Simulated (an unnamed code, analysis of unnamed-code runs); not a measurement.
# V_O (F centre) in MgO (Fm-3m), charge +1

How does the lattice of MgO (Fm-3m) respond to V_O (F centre) at charge +1, and which states lie at the filling edge? The model is a cell of 64 host atoms with 1 O taken out.

Program: the unnamed code. Level of theory: plane-wave PAW DFT, PBE; relaxation and single points of a defect supercell at fixed charge in a uniform background. Results are calculated unless marked as measured.

## 1. Set-up

The cell holds 63 atoms: 32 Mg and 31 O. Its edges and angles: a = 8.507 Å, b = 8.507 Å, c = 8.507 Å, α = 90.0°, β = 90.0°, γ = 90.0°. It derives from MgO (space group Fm-3m). Nearest the centre at fractional (0.250, 0.500, 0.500): Mg12 at 2.13 Å, Mg27 at 2.13 Å, Mg28 at 2.13 Å, Mg19 at 2.13 Å, Mg25 at 2.13 Å, Mg56 at 2.13 Å, O14 at 3.01 Å, O8 at 3.01 Å. The cell carries charge +1.

Structure file:

```xyz
63
Lattice="8.5074 0.0000 0.0000 0.0000 8.5074 0.0000 0.0000 0.0000 8.5074" Properties=species:S:1:pos:R:3 pbc="T T T"
Mg    0.0000    0.0000    0.0000
Mg    0.0000    2.1269    2.1269
Mg    2.1269    0.0000    2.1269
Mg    2.1269    2.1269    0.0000
O     0.0000    0.0000    2.1269
O     0.0000    2.1269    0.0000
O     2.1269    0.0000    0.0000
O     2.1269    2.1269    2.1269
Mg    0.0000    0.0000    4.2537
Mg    0.0000    2.1269    6.3806
Mg    2.1269    0.0000    6.3806
Mg    2.1269    2.1269    4.2537
O     0.0000    0.0000    6.3806
O     0.0000    2.1269    4.2537
O     2.1269    0.0000    4.2537
O     2.1269    2.1269    6.3806
Mg    0.0000    4.2537    0.0000
Mg    0.0000    6.3806    2.1269
Mg    2.1269    4.2537    2.1269
Mg    2.1269    6.3806    0.0000
O     0.0000    4.2537    2.1269
O     0.0000    6.3806    0.0000
O     2.1269    4.2537    0.0000
O     2.1269    6.3806    2.1269
Mg    0.0000    4.2537    4.2537
Mg    0.0000    6.3806    6.3806
Mg    2.1269    4.2537    6.3806
Mg    2.1269    6.3806    4.2537
O     0.0000    4.2537    6.3806
O     0.0000    6.3806    4.2537
O     2.1269    6.3806    6.3806
Mg    4.2537    0.0000    0.0000
Mg    4.2537    2.1269    2.1269
Mg    6.3806    0.0000    2.1269
Mg    6.3806    2.1269    0.0000
O     4.2537    0.0000    2.1269
O     4.2537    2.1269    0.0000
O     6.3806    0.0000    0.0000
O     6.3806    2.1269    2.1269
Mg    4.2537    0.0000    4.2537
Mg    4.2537    2.1269    6.3806
Mg    6.3806    0.0000    6.3806
Mg    6.3806    2.1269    4.2537
O     4.2537    0.0000    6.3806
O     4.2537    2.1269    4.2537
O     6.3806    0.0000    4.2537
O     6.3806    2.1269    6.3806
Mg    4.2537    4.2537    0.0000
Mg    4.2537    6.3806    2.1269
Mg    6.3806    4.2537    2.1269
Mg    6.3806    6.3806    0.0000
O     4.2537    4.2537    2.1269
O     4.2537    6.3806    0.0000
O     6.3806    4.2537    0.0000
O     6.3806    6.3806    2.1269
Mg    4.2537    4.2537    4.2537
Mg    4.2537    6.3806    6.3806
Mg    6.3806    4.2537    6.3806
Mg    6.3806    6.3806    4.2537
O     4.2537    4.2537    6.3806
O     4.2537    6.3806    4.2537
O     6.3806    4.2537    4.2537
O     6.3806    6.3806    6.3806
```

Screening for the image-charge correction: ε∞ = 3.24, ε0 = 11.19, from a response run on this crystal (DFPT, PBE) at that run's own cell.

The cell's shortest repeat is 8.5 Å.

The run is spin-polarised, with the moment locked to 1 μB.

## 2. Relaxing the atoms, PBE

Each atom starts 0.05 Å or so off its site in a random direction: a symmetric start keeps its symmetry, and would miss off-centre moves and Jahn–Teller distortions. Forces are taken at the zone centre alone. The cell holds 1 electron fewer than the neutral one, with a uniform background that keeps it neutral on the whole. The electron count is odd, so at least one spin is unpaired; this run locks the moment at 1 μB.

qp1_M1.relax_smeared/input.yaml reads:

```yaml
crystal:
  lattice:
    - [4.2537018, 0.0, 0.0]
    - [0.0, 4.2537018, 0.0]
    - [0.0, 0.0, 4.2537018]
  atoms:
    - { symbol: Mg, position: [0.0, 0.0, 0.0] }
    - { symbol: Mg, position: [0.0, 0.5, 0.5] }
    - { symbol: Mg, position: [0.5, 0.0, 0.5] }
    - { symbol: Mg, position: [0.5, 0.5, 0.0] }
    - { symbol: O, position: [0.0, 0.0, 0.5] }
    - { symbol: O, position: [0.0, 0.5, 0.0] }
    - { symbol: O, position: [0.5, 0.0, 0.0] }
    - { symbol: O, position: [0.5, 0.5, 0.5] }
  supercell: [2, 2, 2]
  defects: [{ vacancy: 30 }]
total_charge: 1
basis:
  ecutwfc: 420
  xc_grid: 2
hamiltonian:
  xc: pbe
kpoints:
  mp_grid: { grid: [1, 1, 1] }
magnetization:
  spin_polarized: true
  initial_magnetization: 1
  spin_locking: { lock_magnetization: hard }
scf:
  occupations: { method: fermi_dirac, width: 0.01 }
  max_iter: 60
output:
  forces: true
  charged_corrections: { epsilon: 3.24, static_epsilon: 11.19 }
relax:
  f_tol: 0.01
  max_steps: 80
  random_displacement: { amplitude: 0.05, seed: 7 }
checkpoint:
  write: "../qp1_M1.relax_smeared.run"
  compress: false
  write_wavefunctions: true
  write_every: 100000
```

Run with:

```
> dft run input.yaml --threads 4 --pin off --max-ram 7536MiB --backend cpu --events-out ev --progress --plain --runs-dir out
```

Numbers of over 12 decimals in the logs are rounded to 6 here.

Log:

```text
[... repeated set-up lines and file paths are left out, and long positions are rounded to six places ...]
Engine: dft, x86_64-unknown-linux-gnu
Pseudopotentials: kind: paw
Pseudopotential: Mg, paw, valence charge 10, recommended cutoff 420 eV (normal), Mg.paw
Pseudopotential: O, paw, valence charge 6, recommended cutoff 420 eV (normal), O.paw
Functional definition: PBE
  parameter kappa = 0.804
  parameter beta = 0.066725
  exchange = pbe_x(kappa = kappa, mu = beta*pi^2/3)
  correlation = pbe_c(beta = beta)
Crystal: 63 atoms, lattice volume = 615.731 Å³
Basis set: ecut = 420 eV, 12053 PW (Γ), exchange–correlation on 120×120×120 points (8 copies of the dense FFT grid, shifted against one another)
Bands: 316, of which v1, the nominal top of the filled ones, is band 253 counted from 1 (252 counted from 0)
Symmetry: 1 space group operations
k-points: 1
Non-local potential: Mg, projectors of the file, l = 0: 3, l = 1: 2, l = 2: 1
Non-local potential: O, projectors of the file, l = 0: 2, l = 1: 2, l = 2: 1
PAW form: soft (Blöchl's): semilocal exchange-correlation on the pseudo side does not see the compensation charge
PAW one-centre angular grid: Mg, 110 points (default); XC on 64 Gauss nodes
PAW one-centre angular grid: O, 110 points (default); XC on 64 Gauss nodes
Initial density: superposition of atomic densities (chi_scale 0.1, normalization cell, long waves kept (reshape's long-wave potential 0.36 eV rms))
Starting moments: Σ|m| = 1 μB on 63 of 63 sites
Initial wavefunctions: pseudopotential atomic-orbital guess
Functional: x = pbe(κ = 0.804, μ = 0.219515), c = pbe(β = 0.066725)
SCF iter   1: F=—  HF=-79251.281538 eV  |F-HF|=—  |Δ(HF+E_count)|=         —  Δρ=3.92e-2 (↑3.60e-2 ↓3.92e-2)  dr2=1.87e1  dr2_m=7.23e-2  M=1.000 μB ∫|m|=1.025 μB  β_m=0.30  ethr=3.10e-3  ⟨swp⟩=6.0  Hψ=2700  notcnv=0  defer=14
preconditioner: auto → Resta (q_TF=auto, 2.640 Å⁻¹)  ε∞=3.5  [insulator: Δε(μ)=0.967 eV  Ē_g=15.072 eV  σ=0.010 eV  W_gap=1.00  n_scr=178 (ndim 8)  ℏωp=23.6 eV  f_vac=0.000  D(μ)=0.00/eV (n_scr^D=0)  ε∞_Penn≈3.5]
spin=Collinear: Resta preconditioning applied to the charge; magnetization (m = ρ↑ − ρ↓) channel mixes plain (no charge-response kernel on spin).
SCF iter   2: F=—  HF=-79249.325157 eV  |F-HF|=—  |Δ(HF+E_count)|=    1.96e0  Δρ=2.74e-2 (↑2.52e-2 ↓2.74e-2)  dr2=9.75e0  dr2_m=4.06e-2  M=1.000 μB ∫|m|=1.032 μB  β_m=0.63  ethr=3.10e-3  ⟨swp⟩=2.0  Hψ=737  notcnv=0  defer=118
SCF iter   3: F=—  HF=-79249.323951 eV  |F-HF|=—  |Δ(HF+E_count)|=   1.21e-3  Δρ=4.07e-3 (↑4.03e-3 ↓4.07e-3)  dr2=2.72e-1  dr2_m=8.28e-4  M=1.000 μB ∫|m|=1.060 μB  β_m=0.74  ethr=1.93e-3  ⟨swp⟩=2.5  Hψ=966  notcnv=0  defer=118
SCF iter   4: F=—  HF=-79249.462421 eV  |F-HF|=—  |Δ(HF+E_count)|=   1.38e-1  Δρ=1.67e-3 (↑1.58e-3 ↓1.67e-3)  dr2=5.34e-2  dr2_m=3.97e-5  M=1.000 μB ∫|m|=1.062 μB  β_m=0.67  ethr=5.39e-5  ⟨swp⟩=2.5  Hψ=929  notcnv=0  defer=118
SCF iter   5: F=—  HF=-79249.458553 eV  |F-HF|=—  |Δ(HF+E_count)|=   3.87e-3  Δρ=4.84e-4 (↑4.76e-4 ↓4.84e-4)  dr2=3.01e-3  dr2_m=1.39e-5  M=1.000 μB ∫|m|=1.062 μB  β_m=0.80  ethr=1.06e-5  ⟨swp⟩=2.0  Hψ=768  notcnv=0  defer=118
SCF iter   6: F=—  HF=-79249.462219 eV  |F-HF|=—  |Δ(HF+E_count)|=   3.67e-3  Δρ=1.66e-4 (↑1.64e-4 ↓1.66e-4)  dr2=4.06e-4  dr2_m=3.91e-7  M=1.000 μB ∫|m|=1.061 μB  β_m=0.73  ethr=5.96e-7  ⟨swp⟩=2.0  Hψ=772  notcnv=0  defer=118
SCF iter   7: F=—  HF=-79249.462181 eV  |F-HF|=—  |Δ(HF+E_count)|=   3.73e-5  Δρ=5.24e-5 (↑5.11e-5 ↓5.24e-5)  dr2=4.56e-5  dr2_m=4.31e-8  M=1.000 μB ∫|m|=1.061 μB  β_m=0.68  ethr=8.04e-8  ⟨swp⟩=2.0  Hψ=764  notcnv=0  defer=118
SCF iter   8: F=-79249.462202 eV  HF=-79249.462198 eV  |F-HF|=3.61e-6  |Δ(HF+E_count)|=   1.67e-5  Δρ=1.24e-5 (↑1.23e-5 ↓1.24e-5)  dr2=2.05e-6  dr2_m=7.55e-9  M=1.000 μB ∫|m|=1.061 μB  ethr=4.95e-10  ⟨swp⟩=2.0  Hψ=1908  notcnv=0
SCF 1 converged in 8 iterations: F = -79249.462202 eV  dr2 = 2.05e-6
  greatest PAW one-centre occupation: 1.000 electrons in one spin orbital (limit 2), on the Mg atom at site 32 (counted from 0), in its partial waves of l = 0
relax step   1: F+E_penalty+E_count = -79249.46220175 eV  Δ(F+E_penalty+E_count) = +0.000e0 eV  max|allowed force component| = 2.019e0 eV/Å  Δτ_max = 0.0000 Å  (8 SCF iters, dr2 threshold 2.50e-6 eV, accepted)
[... the SCF cycles and remarks between the steps are left out from here to the last step ...]
relax step   2: F+E_penalty+E_count = -79250.60012616 eV  Δ(F+E_penalty+E_count) = -1.138e0 eV  max|allowed force component| = 5.540e-1 eV/Å  Δτ_max = 0.1221 Å  (6 SCF iters, dr2 threshold 1.00e-4 eV, accepted)
relax step   3: F+E_penalty+E_count = -79250.90378157 eV  Δ(F+E_penalty+E_count) = -3.037e-1 eV  max|allowed force component| = 1.282e-2 eV/Å  Δτ_max = 0.0553 Å  (6 SCF iters, dr2 threshold 1.92e-5 eV, accepted)
relax step   4: F+E_penalty+E_count = -79250.90378356 eV  Δ(F+E_penalty+E_count) = -1.991e-6 eV  max|allowed force component| = 1.278e-2 eV/Å  Δτ_max = 0.0000 Å  (4 SCF iters, accepted)
SCF iter   1: F=—  HF=-79250.904182 eV  |F-HF|=—  |Δ(HF+E_count)|=         —  Δρ=9.98e-5 (↑9.12e-5 ↓9.98e-5)  dr2=1.76e-4  dr2_m=3.68e-7  M=1.000 μB ∫|m|=1.050 μB  β_m=0.30  ethr=3.11e-7  ⟨swp⟩=5.5  Hψ=1486  notcnv=0  defer=118
SCF iter   2: F=—  HF=-79250.904164 eV  |F-HF|=—  |Δ(HF+E_count)|=   1.75e-5  Δρ=7.17e-5 (↑6.57e-5 ↓7.17e-5)  dr2=9.05e-5  dr2_m=1.84e-7  M=1.000 μB ∫|m|=1.050 μB  β_m=0.65  ethr=3.48e-8  ⟨swp⟩=1.0  Hψ=728  notcnv=0  defer=118
SCF iter   3: F=—  HF=-79250.904008 eV  |F-HF|=—  |Δ(HF+E_count)|=   1.56e-4  Δρ=1.22e-5 (↑1.18e-5 ↓1.22e-5)  dr2=2.64e-6  dr2_m=1.09e-9  M=1.000 μB ∫|m|=1.050 μB  β_m=0.59  ethr=1.79e-8  ⟨swp⟩=2.0  Hψ=955  notcnv=0  defer=118
SCF iter   4: F=—  HF=-79250.904008 eV  |F-HF|=—  |Δ(HF+E_count)|=   3.99e-7  Δρ=4.00e-6 (↑3.99e-6 ↓4.00e-6)  dr2=2.37e-7  dr2_m=4.31e-10  M=1.000 μB ∫|m|=1.050 μB  β_m=0.79  ethr=5.23e-10  ⟨swp⟩=2.0  Hψ=763  notcnv=0  defer=118
SCF iter   5: F=-79250.904008 eV  HF=-79250.904008 eV  |F-HF|=1.31e-8  |Δ(HF+E_count)|=   6.52e-8  Δρ=1.18e-6 (↑1.10e-6 ↓1.18e-6)  dr2=2.56e-8  dr2_m=2.81e-11  M=1.000 μB ∫|m|=1.050 μB  ethr=1.98e-11  ⟨swp⟩=3.0  Hψ=1650  notcnv=0
SCF 5 converged in 5 iterations: F = -79250.904008 eV  dr2 = 2.56e-8
relax step   5: F+E_penalty+E_count = -79250.90400797 eV  Δ(F+E_penalty+E_count) = -2.244e-4 eV  max|allowed force component| = 7.070e-4 eV/Å  Δτ_max = 0.0016 Å  (5 SCF iters, accepted)
NSCF: frozen V_eff on 1 k-points
the band table was solved once a step of the walk had ended and its energy, with any forces and stress, was formed, with the checks that follow a solve (2289 applications of the Hamiltonian). They found nothing against the state; [...]
SCF converged after 5 iterations
Magnetization: 1.0000 μB (253.0000 up, 252.0000 down)
Absolute magnetization: 1.0496 μB (∫|ρ↑−ρ↓|, with the PAW one-centre terms)
Spin contamination: 0.0025 ħ² per cell (⟨S²⟩ above its minimum at these occupations)
Per-site moments (μB) at R_I (Å): [(0.000322704, 0.874846), (8.522322908983138e-5, 0.877337), (0.00124693, 0.871397), [... 60 left out ...]
Free energy (F): -79250.904008 eV
Harris-Foulkes:  -79250.904008 eV  (|F-HF|=1.31e-8)
Internal energy: -79250.904008 eV  (E = F + TS)
E sigma→0 (E₀):  -79250.904008 eV
Fermi energy:    10.031109 (↑ 10.977500, ↓ 9.174082) eV
--- Per-component energies (eV) ---
  E_band       = -9615.837663
  E_kinetic    = 7971.959337
  E_local      = -52390.331842  (includes V_loc(G=0)·N_el)
  E_nonlocal   = 4519.148845
  E_hartree    = 18228.428051
  E_xc         = -3276.635174
  E_vxc        = -4198.378128  (∫ρ·V_xc dr)
  E_paw        = -14246.502540  (= ΣΔE_a)
  E_vpaw       = -1975.177658  (= ΣTr[D̂ρ^β])
  E_aug_tail   = 0.076608  (compensation charges beyond the density's cutoff)
  E_ewald      = -40057.047294
  E_smearing   = -0.000000  (= −TS)
  E_closure    = -0.000000  (closes the sum)
  E_deformation_potential = 17.657641  (in the stress; not in F)
  Σ components = -79250.904008   (vs F -79250.904008, Δ=0.00e0)
--- Forces (eV/Å), atoms counted from 1 ---
  atom   1  Mg    -0.00005528     0.00005246     0.00001943
  atom   2  Mg    -0.00010966     0.00000866    -0.00011430
  [... 5 atoms left out ...]
  atom   8  O      0.00015195     0.00026148     0.00035842
  [... 3 atoms left out ...]
  atom  12  Mg    -0.00015299     0.00069500     0.00016676
  [... 1 atom left out ...]
  atom  14  O      0.00019793     0.00014900    -0.00008821
  [... 4 atoms left out ...]
  atom  19  Mg    -0.00011109     0.00006933     0.00063228
  [... 4 atoms left out ...]
  atom  24  O     -0.00002587    -0.00044809     0.00029927
  atom  25  Mg     0.00062908     0.00016045    -0.00004606
  [... 1 atom left out ...]
  atom  27  Mg    -0.00017634     0.00003081    -0.00070667
  atom  28  Mg    -0.00007143    -0.00057051     0.00005767
  [... 2 atoms left out ...]
  atom  31  O      0.00011912    -0.00043886    -0.00046247
  [... 24 atoms left out ...]
  atom  56  Mg    -0.00067247    -0.00005299     0.00016564
  [... 7 atoms left out ...]
  max |Σ_I F_I| component: 2.82e-4 eV/Å
--- Charged-cell corrections in eV (Makov–Payne, q = +1.000 e, ε = 11.190) ---
  F (periodic)     = -79250.904008  (uncorrected; the corrections below are reported, never added to it)
  E_corr1          = +0.214585  (monopole, q²α_M/2εL)
  F Makov-Payne    = -79250.689423  (F + E_corr1; no measured alignment; for a localised charge, not one spread in a band: unchecked)
  no potential alignment in this run, which stands beside a crystal: run the host's input off dft write-host-input, and read the two finished runs by dft place-levels (neither reads a slab, a wire or a sheet, whose cell leaves a vacuum)
--- Band table (eV) ---
  k-point 0 ↑: bands = ["-64.8775", "-64.8762", "-64.8762", "-64.8762", [... 308 left out ...] "19.5078", "19.5078", "19.5078", "19.5520"]
  k-point 0 ↓: bands = ["-64.8679", "-64.8666", "-64.8666", "-64.8665", [... 308 left out ...] "19.6122", "19.6122", "19.6383", "19.6384"]
--- Relaxed structure (5 steps of the walk, 5 accepted, 0 SCFs on fresh bases) ---
  F+E_penalty+E_count = -79250.90400797 eV   max|allowed force component| = 7.070e-4 eV/Å
  atoms:
    - { symbol: Mg, position: [-0.000208, -0.000724, -0.000145] }
    - { symbol: Mg, position: [0.000523, 0.249298, 0.249879] }
    [... 5 atoms left out ...]
    - { symbol: O, position: [0.250498, 0.251982, 0.252560] }
    [... 3 atoms left out ...]
    - { symbol: Mg, position: [0.250502, 0.237232, 0.499852] }
    [... 1 atom left out ...]
    - { symbol: O, position: [0.003208, 0.251984, 0.499856] }
    [... 4 atoms left out ...]
    - { symbol: Mg, position: [0.250500, 0.499274, 0.237811] }
    [... 4 atoms left out ...]
    - { symbol: O, position: [0.250500, 0.746570, 0.252562] }
    - { symbol: Mg, position: [-0.011543, 0.499273, 0.499855] }
    [... 1 atom left out ...]
    - { symbol: Mg, position: [0.250502, 0.499275, 0.761899] }
    - { symbol: Mg, position: [0.250499, 0.761318, 0.499855] }
    [... 2 atoms left out ...]
    - { symbol: O, position: [0.250498, 0.746571, 0.747150] }
    [... 24 atoms left out ...]
    - { symbol: Mg, position: [0.512544, 0.499276, 0.499853] }
    [... 7 atoms left out ...]
```

It took 12 s on 4 threads of AMD EPYC 9R45, shared host; peak memory 1.5 GiB.

The steps of the relaxation:

```csv
step,energy less that of the first step (eV),largest force component (eV/Å)
1,0.0000,2.0195
2,-1.1379,0.5540
3,-1.4416,0.0128
4,-1.4416,0.0128
5,-1.4418,0.0007
```

The atoms that moved most (Å, from the sites as typed, ahead of the random displacement, the mean shift of all atoms taken out):

| atom | dx | dy | dz | length |
| --- | --- | --- | --- | --- |
| Mg56 | 0.102 | 0.000 | 0.000 | 0.102 |
| Mg27 | 0.000 | 0.000 | 0.102 | 0.102 |
| Mg12 | 0.000 | -0.102 | 0.000 | 0.102 |
| Mg19 | 0.000 | 0.000 | -0.102 | 0.102 |
| Mg28 | 0.000 | 0.102 | 0.000 | 0.102 |
| Mg25 | -0.102 | 0.000 | 0.000 | 0.102 |
| O45 | -0.023 | 0.023 | 0.000 | 0.033 |
| O14 | 0.023 | 0.023 | 0.000 | 0.033 |

The largest force component ends at 0.0007 eV/Å, within the tolerance of 0.01 eV/Å. The energy fell by 1.44 eV, counted from the randomly displaced start.

Neighbours of the ideal centre at the end:

```csv
atom,distance (Å)
Mg28,2.223
Mg25,2.225
Mg27,2.228
Mg19,2.231
Mg56,2.234
Mg12,2.235
O30,2.968
O31,2.970
O29,2.971
O24,2.972
O21,2.973
O61,2.974
O14,2.977
O60,2.977
O16,2.979
O52,2.979
```

(Continued in part 2 of 2.)

[Logs are printed without paths, hosts, clocks, repeated set-up lines and the standing remarks that a program may print on its own settings, such as how far it seeks lower states.]

[Hosts, paths, dates, database ids (printed as entryN), source tags and the programs' standing remarks are cut or masked in the printed files.]

[A defect's name tells the site on which it was built; relaxed atoms can leave that site.]

[For some hosts the program warned that the k-mesh of the response run may be too coarse for force constants and the static dielectric constant; such warnings are not shown here.]
